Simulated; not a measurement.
# WC (Qusongite, P-6m2): optical mode 2 E' against strain, fitted and tested on a withheld row

System: WC (Qusongite, P-6m2), 1 C and 1 W in the cell. From the study “WC (Qusongite, P-6m2): modes against biaxial strain in the (0001) plane, that of a and b”.

Method: DFT LDA, scalar-relativistic, plane waves, PAW; PAW set soft_1. Settings shared by all rows: cutoff 420 eV. These are harmonic frequencies at zero temperature: anharmonic shifts, linewidths and thermal expansion are left out. Spin-orbit coupling is left out, which can matter for the heavy elements here. The PAW files were made for PBE; the program adapts parts of them to the functional of the run, but their partial waves stay those of PBE, an approximation that was not tested in this session. Only the zone centre was solved, so an instability at another wavevector cannot show here.

Optical modes are counted from below at rest and tracked from member to member by their patterns, and modes that stay within 0.3 cm⁻¹ of each other stand once; labels, where given, are those at rest; the edges not held and the atoms are relaxed in each cell; all runs use 18×18×16 k points and Methfessel-Paxton smearing of 0.2 eV.

The table, with one value held back:

| strain (%) | optical mode 2 E' (cm⁻¹) |
| --- | --- |
| -4 | 676.8 |
| -3 | 665.0 |
| -2 | 652.2 |
| -1 | 639.3 |
| 0 | ? |
| 1 | 614.5 |
| 2 | 602.8 |
| 3 | 590.3 |
| 4 | 576.5 |

Choose a law, fit it, and give the withheld optical mode 2 E' (strain = 0 %).

**Law.** A mode that keeps its pattern shifts smoothly with strain, linearly at first; a cubic holds the slope and its change. In symbols, ω = c0 + c1 x + c2 x² + c3 x³, x in %, with optical mode 2 E' in cm⁻¹.

**Fit.** Least squares on 8 rows gives c0 = 627.355, c1 = -12.324, c2 = -0.024031 and c3 = -0.013384.

| strain (%) | computed | fit | computed − fit |
| --- | --- | --- | --- |
| -4 | 676.8 | 677.12 | -0.32 |
| -3 | 665.0 | 664.47 | 0.53 |
| -2 | 652.2 | 652.01 | 0.19 |
| -1 | 639.3 | 639.67 | -0.37 |
| 1 | 614.5 | 614.99 | -0.49 |
| 2 | 602.8 | 602.50 | 0.30 |
| 3 | 590.3 | 589.81 | 0.49 |
| 4 | 576.5 | 576.82 | -0.32 |

At zero strain the mode shifts by -12.3 cm⁻¹, or -1.96 %, for each percent of strain.

**Prediction.** At strain = 0 % the law predicts 627.36 cm⁻¹. The computed value is 626.6 cm⁻¹, 0.75 below the prediction (0.1 % of it). The row lies between fitted rows, so this is an interpolation. The miss is 1.9 times the rms residual of the fit, 0.39.

Measured cost of this study's runs, whether or not they are used above (LDA, WC, 2 atoms, cutoff 420 eV), all on 4 threads of Arm Neoverse V2, shared host:

| run | k-mesh | runs | wall time |
| --- | --- | --- | --- |
| cell relaxation | 9×9×8 | 1 | 2.9 s |
| cell relaxation | 18×18×14 | 1 | 7.6 s |
| cell relaxation | 18×18×16 | 9 | 7.5 to 13 s each |
| DFPT phonons | 18×18×16 | 9 | 19 to 22 s each |

[Hosts, paths, dates, database ids (printed as entryN), source tags and the programs' standing remarks are cut or masked in the printed files.]
